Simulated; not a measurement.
## InS (Pnnm): the dielectric response by several routes

Aim: the electronic dielectric constant of InS (Pnnm) by perturbation theory, a sum over states and the RPA step of G0W0.

Main program and level: unnamed code; linear response on LDA, plane waves, PAW.

The database entry behind the starting cell differs from later determinations by our own check (old, unrefined inner coordinates), so it need not match the best structure at ambient conditions.

## Step 1: Starting point

Symmetry: Pnnm, No. 58, orthorhombic system. Conventional cell: a = 4.443 Å, b = 10.642 Å, c = 3.940 Å, α = 90.00°, β = 90.00°, γ = 90.00°. Nearest to In lie 3 S at 2.56 to 2.58 Å and 1 In at 2.80 Å. Nearest to S lie 3 In at 2.56 to 2.58 Å. Farther neighbours and most contacts between anions are not listed.

Coordinates:

```cif
data_structure
_symmetry_space_group_name_H-M 'Pnnm'
_symmetry_Int_Tables_number 58
_cell_length_a 4.4430
_cell_length_b 10.6420
_cell_length_c 3.9400
_cell_angle_alpha 90.000
_cell_angle_beta 90.000
_cell_angle_gamma 90.000
_cell_volume 186.29
loop_
_atom_site_label
_atom_site_type_symbol
_atom_site_symmetry_multiplicity
_atom_site_Wyckoff_symbol
_atom_site_fract_x
_atom_site_fract_y
_atom_site_fract_z
_atom_site_occupancy
In1 In 4 g 0.12500 0.12100 0.00000 1
S1 S 4 g 0.99500 0.35500 0.00000 1
```

The cell and positions come from the Crystallography Open Database and are kept as given unless a step says otherwise. The default PAW set here is soft_2. Its files were made with PBE.

## Step 2: Response to a homogeneous field

The response to a uniform field gives ε∞, a yardstick for the screening that GW builds on its mesh.

This step: dielectric response by perturbation theory, LDA, plane waves, PAW.

input.yaml reads:

```yaml
crystal:
  lattice:
    - [4.443, 0.0, 0.0]
    - [0.0, 10.642, 0.0]
    - [0.0, 0.0, 3.94]
  atoms:
    - { symbol: In, position: [0.125, 0.121, 0.0] }
    - { symbol: In, position: [0.875, 0.879, 0.0] }
    - { symbol: In, position: [0.625, 0.379, 0.5] }
    - { symbol: In, position: [0.375, 0.621, 0.5] }
    - { symbol: S, position: [0.995, 0.355, 0.0] }
    - { symbol: S, position: [0.005, 0.645, 0.0] }
    - { symbol: S, position: [0.495, 0.145, 0.5] }
    - { symbol: S, position: [0.505, 0.855, 0.5] }
kpoints:
  mp_grid: { grid: [6, 2, 6] }
hamiltonian:
  xc: lda
scf:
  occupations: { method: fixed }
dielectric: {}
```

Command:

```console
> dft run input.yaml --threads 3 --pin off --max-ram 92160MiB --backend cuda --events-out ev --progress --plain --runs-dir out --devices 1 --max-vram 13GiB  # rebuilt from the run's record
```

Numbers of over 12 decimals in the logs are rounded to 6 here.

Log:

```text
GPUs: using 1 of 1 available (devices: 1).
Engine: dft, x86_64-unknown-linux-gnu
Pseudopotentials: kind: paw
Pseudopotential: In, paw, valence charge 13, recommended cutoff 420 eV (normal), In.paw
Pseudopotential: S, paw, valence charge 6, recommended cutoff 420 eV (normal), S.paw
Functional definition: SPW92
  exchange = slater_x
  correlation = pw_c
device memory: the entry about to start is reckoned to put 2.7 GiB on a device that reports 37.5 GiB free (of which the cap on the GPU budget leaves the run 13.0 GiB)
GPU FFT provider: cuFFT
GPU libraries: cuBLAS 13.8.2, cuFFT 12.4.0, cuSOLVER 12.3.4
Crystal: 8 atoms, lattice volume = 186.293 Å³
Basis set: ecut = 420 eV, 3645 PW (Γ), exchange–correlation on 60×144×60 points (8 copies of the dense FFT grid, shifted against one another)
Bands: 46, of which v1, the nominal top of the filled ones, is band 38 counted from 1 (37 counted from 0)
Symmetry: 8 space group operations
k-points: 40 of 72 (irreducible under 1 space group operation, time reversal used)
Non-local potential: In, projectors of the file, l = 0: 2, l = 1: 2, l = 2: 2, l = 3: 2
Non-local potential: S, projectors of the file, l = 0: 2, l = 1: 2, l = 2: 2
PAW form: soft (Blöchl's): semilocal exchange-correlation on the pseudo side does not see the compensation charge
PAW frozen core: In, regenerated for the run's functional, and the local potential with it (the file was generated under x = pbe(κ = 0.804, μ = 0.219515), c = pbe(β = 0.066725))
PAW frozen core: S, regenerated for the run's functional, and the local potential with it (the file was generated under x = pbe(κ = 0.804, μ = 0.219515), c = pbe(β = 0.066725))
PAW one-centre angular grid: In, 590 points (default); XC on 64 Gauss nodes
PAW one-centre angular grid: S, 110 points (default); XC on 64 Gauss nodes
Initial density: superposition of atomic densities (neutral atoms: chi_scale 0, normalization atom), corrected by the library's trained network
Initial wavefunctions: pseudopotential atomic-orbital guess
GPU buffer pool allocated for 64800 grid points (all kernels)
GPU transforms: local potential and band sums: pruned to the plane-wave sphere, on 30×72×27
Functional: x = slater, c = lda
SCF iter   1: F=—  HF=-25311.030210 eV  |F-HF|=—  |Δ(HF+E_count)|=         —  Δρ=9.40e-3  dr2=2.15e-1  ethr=1.77e-3  ⟨swp⟩=5.0  Hψ=5924  notcnv=0  defer=237
preconditioner: auto → Resta (q_TF=auto, 2.350 Å⁻¹)  ε∞=4.2  [insulator: Δε(μ)=0.866 eV  Ē_g=13.224 eV  n_scr=42 (ndim 8)  ℏωp=23.7 eV  f_vac=0.000  ε∞_Penn≈4.2]
SCF iter   2: F=—  HF=-25310.973045 eV  |F-HF|=—  |Δ(HF+E_count)|=   5.72e-2  Δρ=3.75e-3  dr2=2.64e-2  ethr=2.82e-4  ⟨swp⟩=2.8  Hψ=2678  notcnv=0  defer=240
SCF iter   3: F=—  HF=-25310.964674 eV  |F-HF|=—  |Δ(HF+E_count)|=   8.37e-3  Δρ=8.42e-4  dr2=1.22e-3  ethr=3.47e-5  ⟨swp⟩=3.0  Hψ=3323  notcnv=0  defer=240
SCF iter   4: F=—  HF=-25310.964385 eV  |F-HF|=—  |Δ(HF+E_count)|=   2.89e-4  Δρ=1.70e-4  dr2=5.13e-5  ethr=1.61e-6  ⟨swp⟩=2.0  Hψ=2283  notcnv=0  defer=240
SCF iter   5: F=—  HF=-25310.964273 eV  |F-HF|=—  |Δ(HF+E_count)|=   1.12e-4  Δρ=4.87e-5  dr2=4.05e-6  ethr=6.75e-8  ⟨swp⟩=2.0  Hψ=3054  notcnv=0  defer=187
SCF iter   6: F=—  HF=-25310.964458 eV  |F-HF|=—  |Δ(HF+E_count)|=   1.84e-4  Δρ=7.33e-6  dr2=1.27e-7  ethr=5.32e-9  ⟨swp⟩=1.5  Hψ=1884  notcnv=0  defer=132
SCF iter   7: F=—  HF=-25310.964458 eV  |F-HF|=—  |Δ(HF+E_count)|=   4.02e-8  Δρ=2.08e-6  dr2=8.58e-9  ethr=1.67e-10  ⟨swp⟩=3.0  Hψ=3296  notcnv=0  defer=132
SCF iter   8: F=—  HF=-25310.964458 eV  |F-HF|=—  |Δ(HF+E_count)|=   1.20e-9  Δρ=4.92e-7  dr2=5.73e-10  ethr=1.13e-11  ⟨swp⟩=2.0  Hψ=3242  notcnv=0  defer=132
SCF iter   9: F=-25310.964458 eV  HF=-25310.964458 eV  |F-HF|=7.28e-12  |Δ(HF+E_count)|=  2.18e-11  Δρ=9.25e-8  dr2=1.96e-11  ethr=1.00e-12  ⟨swp⟩=10.3  Hψ=6914  notcnv=0
SCF 1 converged in 9 iterations: F = -25310.964458 eV  dr2 = 1.96e-11
  greatest PAW one-centre occupation: 0.984 electrons in one spin orbital (limit 2), on the In atom at site 3 (counted from 0), in its partial waves of l = 2
the response reads at least the filled bands of the reference SCF and the lowest empty band at each k-point, and that SCF's band table does not vouch for those bands. The notice of the band table in this run's record says why
device memory: the entry about to start is reckoned to put 0.1 GiB (of the 0.2 GiB reckoned in all, the device holds 0.2 GiB already) on a device that reports 36.0 GiB free (of which the cap on the GPU budget leaves the run 12.9 GiB)
device memory: the entry about to start is reckoned to put 2.3 GiB (of the 2.5 GiB reckoned in all, the device holds 0.2 GiB already) on a device that reports 35.9 GiB free (of which the cap on the GPU budget leaves the run 12.9 GiB)
DFPT response loops at Γ: preconditioner auto → Resta (q_TF=auto, 2.350 Å⁻¹)  ε∞=8.1 (no band partly filled); β = 1.00, the filter's whole step (`scf.mixing.beta` (0.50) is not read by the response loops at its default; to damp them type it under 1.00, their step now; it binds the ground state too); Broyden in place of MSR1
── the response to a field inside a basis, on 12×6×12 k-points: an SCF that follows is theirs, and a resumed run solves both again ──
device memory: the entry about to start is reckoned to put 0.8 GiB on a device that reports 41.2 GiB free (of which the cap on the GPU budget leaves the run 12.9 GiB)
GPU FFT provider: cuFFT
GPU libraries: cuBLAS 13.8.2, cuFFT 12.4.0, cuSOLVER 12.3.4
Bands: 39, of which v1, the nominal top of the filled ones, is band 38 counted from 1 (37 counted from 0)
k-points: 108 of 864
Initial density: handed on by an earlier stage of this run
Initial wavefunctions: pseudopotential atomic-orbital guess (no wavefunctions were taken with the density)
GPU buffer pool allocated for 64800 grid points (all kernels)
GPU transforms: band sums: pruned to the plane-wave sphere, on 30×72×27
Eigensolver: Dense (108 Hₖ)
SCF iter   1: F=—  HF=-25310.835539 eV  |F-HF|=—  |Δ(HF+E_count)|=         —  Δρ=3.82e-4  dr2=1.11e-4  ethr=1.00e-1
preconditioner: auto → Resta (q_TF=auto, 2.350 Å⁻¹)  ε∞=5.2  [insulator: Δε(μ)=0.726 eV  Ē_g=11.542 eV  n_scr=42 (ndim 8)  ℏωp=23.7 eV  f_vac=0.000  ε∞_Penn≈5.2]
SCF iter   2: F=—  HF=-25310.835530 eV  |F-HF|=—  |Δ(HF+E_count)|=   9.41e-6  Δρ=2.04e-4  dr2=3.40e-5  ethr=1.46e-7
SCF iter   3: F=—  HF=-25310.835530 eV  |F-HF|=—  |Δ(HF+E_count)|=   1.46e-8  Δρ=2.45e-5  dr2=9.01e-7  ethr=4.47e-8
SCF iter   4: F=-25310.835530 eV  HF=-25310.835530 eV  |F-HF|=3.94e-9  |Δ(HF+E_count)|=   5.52e-8  Δρ=5.19e-6  dr2=5.35e-8  ethr=1.19e-9
SCF 1 converged in 4 iterations: F = -25310.835530 eV  dr2 = 5.35e-8
  greatest PAW one-centre occupation: 0.983 electrons in one spin orbital (limit 2), on the In atom at site 2 (counted from 0), in its partial waves of l = 2
device memory: the entry about to start is reckoned to put 0.1 GiB (of the 0.5 GiB reckoned in all, the device holds 0.4 GiB already) on a device that reports 35.9 GiB free (of which the cap on the GPU budget leaves the run 12.5 GiB)
device memory: the entry about to start is reckoned to put 4.8 GiB on a device that reports 36.2 GiB free (of which the cap on the GPU budget leaves the run 12.7 GiB)
DFPT response loops at Γ: preconditioner auto → Resta (q_TF=auto, 2.350 Å⁻¹)  ε∞=9.1 (no band partly filled); β = 1.00, the filter's whole step (`scf.mixing.beta` (0.50) is not read by the response loops at its default; to damp them type it under 1.00, their step now; it binds the ground state too); Broyden in place of MSR1
SCF converged after 9 iterations
Free energy (F): -25310.964458 eV
Harris-Foulkes:  -25310.964458 eV  (|F-HF|=7.28e-12)
Internal energy: -25310.964458 eV  (E = F + TS)
E sigma→0 (E₀):  -25310.964458 eV
Fermi energy:    7.433686 eV
--- Per-component energies (eV) ---
  E_band       = -178.012597
  E_kinetic    = 1399.720691
  E_local      = -5327.672146  (includes V_loc(G=0)·N_el)
  E_nonlocal   = 1600.679361
  E_hartree    = 2069.805717
  E_xc         = -1236.990136
  E_vxc        = -752.682734  (∫ρ·V_xc dr)
  E_paw        = -18338.521820  (= ΣΔE_a)
  E_vpaw       = -1237.669264  (= ΣTr[D̂ρ^β])
  E_aug_tail   = 0.000107  (compensation charges beyond the density's cutoff)
  E_ewald      = -5479.737168
  E_core_change = 1.750936  (= ΣΔE_core)
  E_smearing   = -0.000000  (= −TS)
  E_closure    = 0.000000  (closes the sum)
  Σ components = -25310.964458   (vs F -25310.964458, Δ=0.00e0)
--- Band table (eV; the first three rows and the last of 40) ---
  k-point 0: bands = [... 34 lower, 5.6676, 6.1623, 6.2814, 6.5090, 8.6200, 9.7730, 10.5295, 10.8022, ... 4 higher]
  k-point 1: bands = [... 34 lower, 5.9191, 6.2127, 6.2695, 6.4165, 9.1619, 9.8202, 10.6968, 10.9972, ... 4 higher]
  k-point 2: bands = [... 34 lower, 6.1263, 6.1964, 6.2851, 6.7375, 9.3516, 9.9335, 10.1076, 10.7083, ... 4 higher]
  k-point 39: bands = [... 34 lower, 4.7062, 4.7062, 6.4606, 6.4606, 8.3559, 8.3559, 11.4077, 11.4077, ... 4 higher]
--- Dielectric response (ions clamped): 3 representative field directions + reference, inside a basis on a mesh of 864 k-points (Σ response iterations 15) ---
  ε∞ (high-frequency dielectric tensor):
        9.688957     0.000000     0.000000
        0.000000    15.248842     0.000000
        0.000000     0.000000     9.689420
  Born effective charges Z* (e; rows j = field, columns β = displacement):
    site 0:
         2.58209   -0.47984    0.00000
         0.36899    2.90440    0.00000
         0.00000    0.00000    2.94971
    site 1:
         2.58209   -0.47984    0.00000
         0.36899    2.90440    0.00000
         0.00000    0.00000    2.94971
    site 2:
         2.58209    0.47984    0.00000
        -0.36899    2.90440    0.00000
         0.00000    0.00000    2.94971
    site 3:
         2.58209    0.47984    0.00000
        -0.36899    2.90440    0.00000
         0.00000    0.00000    2.94971
    site 4:
        -2.58209    0.62845    0.00000
         0.51891   -2.90440    0.00000
         0.00000    0.00000   -2.94971
    site 5:
        -2.58209    0.62845    0.00000
         0.51891   -2.90440    0.00000
         0.00000    0.00000   -2.94971
    site 6:
        -2.58209   -0.62845    0.00000
        -0.51891   -2.90440    0.00000
         0.00000    0.00000   -2.94971
    site 7:
        -2.58209   -0.62845    0.00000
        -0.51891   -2.90440    0.00000
         0.00000    0.00000   -2.94971
  Z* charge neutrality: 5.018e-2 e pre-enforcement
  solved inside a basis spanned on kpoints, on 12×6×12 k-points: ε∞ is read to err by 1.2e-1, Z* by 2.4e-2 e (field_mesh: kpoints solves on kpoints); Z* is corrected for what the basis lacks
```

It took 59 s on 1 × NVIDIA H100 80GB HBM3 (shared by 6 runs) with 3 threads of AMD EPYC 7R13 (Zen 3), shared host; peak memory 4.8 GiB.

In the SCF lines HF is the Harris–Foulkes energy and dr2 the Hartree energy of the density residual, in eV; the loop may stop once dr2 is under the threshold and the program's other checks hold. Hψ counts applications of the Hamiltonian.

Numbers from this step:

* stated error of ε∞: 0.12

One over ε∞ averages 0.09, well under the quarter of exact exchange in PBE0, which by this rule of thumb may open the gap too far.

High-frequency dielectric tensor:

```
 9.69  0.00  0.00
 0.00 15.25  0.00
 0.00  0.00  9.69
```

Born effective charge (e), principal values of the symmetric part by kind of site:

| atom | atoms with these values | low | middle | high | mean |
| --- | --- | --- | --- | --- | --- |
| In1 | 4 | 2.57 | 2.91 | 2.95 | 2.81 |
| S5 | 4 | -3.34 | -2.95 | -2.15 | -2.81 |

In full for In1:

```
 2.58 -0.48  0.00
 0.37  2.90  0.00
 0.00  0.00  2.95
```

## Step 3: Independent-particle spectrum

The independent-particle spectrum shows where the oscillator strength lies, before excitons and local fields.

This step: independent-particle optics on LDA, plane waves, PAW.

input.yaml, as its differences from that of step 2:

```diff
@@ -20,2 +20,4 @@
   occupations: { method: fixed }
-dielectric: {}
+  n_extra_bands: 127
+output:
+  optics: { e_range: [0, 25], de: 0.1, sigma: 0.2 }
```

Log:

```text
[...]
GPUs: using 1 of 1 available (devices: 1).
[...]
GPU FFT provider: cuFFT
GPU libraries: cuBLAS 13.8.2, cuFFT 12.4.0, cuSOLVER 12.3.4
Crystal: 8 atoms, lattice volume = 186.293 Å³
Basis set: ecut = 420 eV, 3645 PW (Γ)
Bands: 165, of which v1, the nominal top of the filled ones, is band 38 counted from 1 (37 counted from 0)
Symmetry: 8 space group operations
[...]
k-points: 32 of 72
[...]
GPU buffer pool allocated for 58320 grid points (all kernels)
[...]
SCF iter   1: F=—  HF=-25311.034248 eV  |F-HF|=—  |Δ(HF+E_count)|=         —  Δρ=9.13e-3  dr2=2.06e-1  ethr=1.77e-3  ⟨swp⟩=4.0  Hψ=18161  notcnv=0  defer=3944
[...]
SCF iter  10: F=-25310.964452 eV  HF=-25310.964452 eV  |F-HF|=3.64e-12  |Δ(HF+E_count)|=  1.46e-11  Δρ=1.90e-8  dr2=4.95e-13  ethr=1.00e-12  ⟨swp⟩=12.8  Hψ=43434  notcnv=0
SCF 1 converged in 10 iterations: F = -25310.964452 eV  dr2 = 4.95e-13
[...]
Optics k sum: 0 of 32 k-points
Optics k sum: 2 of 32 k-points
[...]
Optics k sum: 32 of 32 k-points
[...]
SCF converged after 10 iterations
Free energy (F): -25310.964452 eV
[...]
Internal energy: -25310.964452 eV  (E = F + TS)
E sigma→0 (E₀):  -25310.964452 eV
Fermi energy:    7.433686 eV
[...]
--- Band table (eV; the first three rows and the last of 32) ---
  k-point 0: bands = [... 34 lower, 5.6676, 6.1623, 6.2814, 6.5090, 8.6200, 9.7730, 10.5295, 10.8022, ... 123 higher]
  k-point 1: bands = [... 34 lower, 5.9191, 6.2127, 6.2695, 6.4165, 9.1619, 9.8202, 10.6968, 10.9972, ... 123 higher]
  k-point 2: bands = [... 34 lower, 6.1263, 6.1964, 6.2851, 6.7375, 9.3516, 9.9335, 10.1076, 10.7083, ... 123 higher]
  k-point 31: bands = [... 34 lower, 4.7062, 4.7062, 6.4606, 6.4606, 8.3559, 8.3559, 11.4077, 11.4077, ... 123 higher]
```

It took 73 s on 1 × NVIDIA H100 80GB HBM3 (shared by 6 runs) with 3 threads; peak memory 2.8 GiB.

Numbers from this step:

```
ε∞ without local fields (xx, yy, zz)                                   : 10.88, 16.15, 10.39
electrons in the f-sum (xx, yy, zz)                                    : 63.54, 63.20, 63.36
bands in the explicit sum (the static value is completed to all bands) : 165
```

The sum gives ε∞ = 10.88, 16.15 and 10.39 without local fields.

Independent particles, no local fields, Gaussian width 0.2 eV. Table of ε₂ by photon energy; read off at these points:

| photon energy (eV) | xx | yy | zz |
| --- | --- | --- | --- |
| 0.0 | 0 | 0 | 0 |
| 1.0 | 0.00877 | 0.0941 | 7.0e-4 |
| 2.0 | 6.24 | 17.9 | 1.99 |
| 2.5 | 6.86 | 26.1 | 7.27 |
| 3.0 | 11.2 | 24.1 | 11.0 |
| 3.8 | 13.2 | 8.38 | 16.4 |
| 4.0 | 12.8 | 7.41 | 15.6 |
| 4.3 | 14.0 | 6.36 | 13.5 |
| 5.0 | 9.95 | 6.72 | 10.1 |
| 6.0 | 6.92 | 6.92 | 8.90 |
| 7.0 | 5.25 | 5.14 | 5.73 |
| 8.0 | 2.91 | 2.93 | 2.94 |
| 9.0 | 2.44 | 2.03 | 2.75 |
| 10.0 | 2.67 | 1.78 | 1.93 |
| 11.0 | 1.54 | 1.60 | 1.26 |
| 12.0 | 1.02 | 1.08 | 0.857 |
| 13.0 | 0.786 | 0.641 | 0.640 |
| 14.0 | 0.572 | 0.478 | 0.552 |
| 15.0 | 0.472 | 0.425 | 0.483 |
| 16.0 | 0.508 | 0.474 | 0.472 |
| 17.0 | 0.496 | 0.499 | 0.372 |
| 18.0 | 0.502 | 0.673 | 0.569 |
| 19.0 | 0.431 | 0.357 | 0.353 |
| 20.0 | 0.461 | 0.360 | 0.447 |
| 21.0 | 0.245 | 0.252 | 0.248 |
| 22.0 | 0.212 | 0.235 | 0.198 |
| 23.0 | 0.221 | 0.232 | 0.256 |
| 24.0 | 0.287 | 0.244 | 0.271 |
| 25.0 | 0.264 | 0.267 | 0.273 |

(Part 1 of 2 ends here.)

[Paths, hosts, dates, memory and timing lines, banners, echoed tables and standing remarks are left out of the program output.]

[Logs are printed without paths, hosts, clocks, repeated set-up lines and the standing remarks that a program may print on its own settings, such as how far it seeks lower states.]

[Runs of the session that timed out or met a known fault of the program may be left out.]

[Cells called generated may have been cut or substituted from an entry of the Crystallography Open Database or the Materials Project.]

[Hosts, paths, dates, database ids (printed as entryN), source tags and the programs' standing remarks are cut or masked in the printed files.]
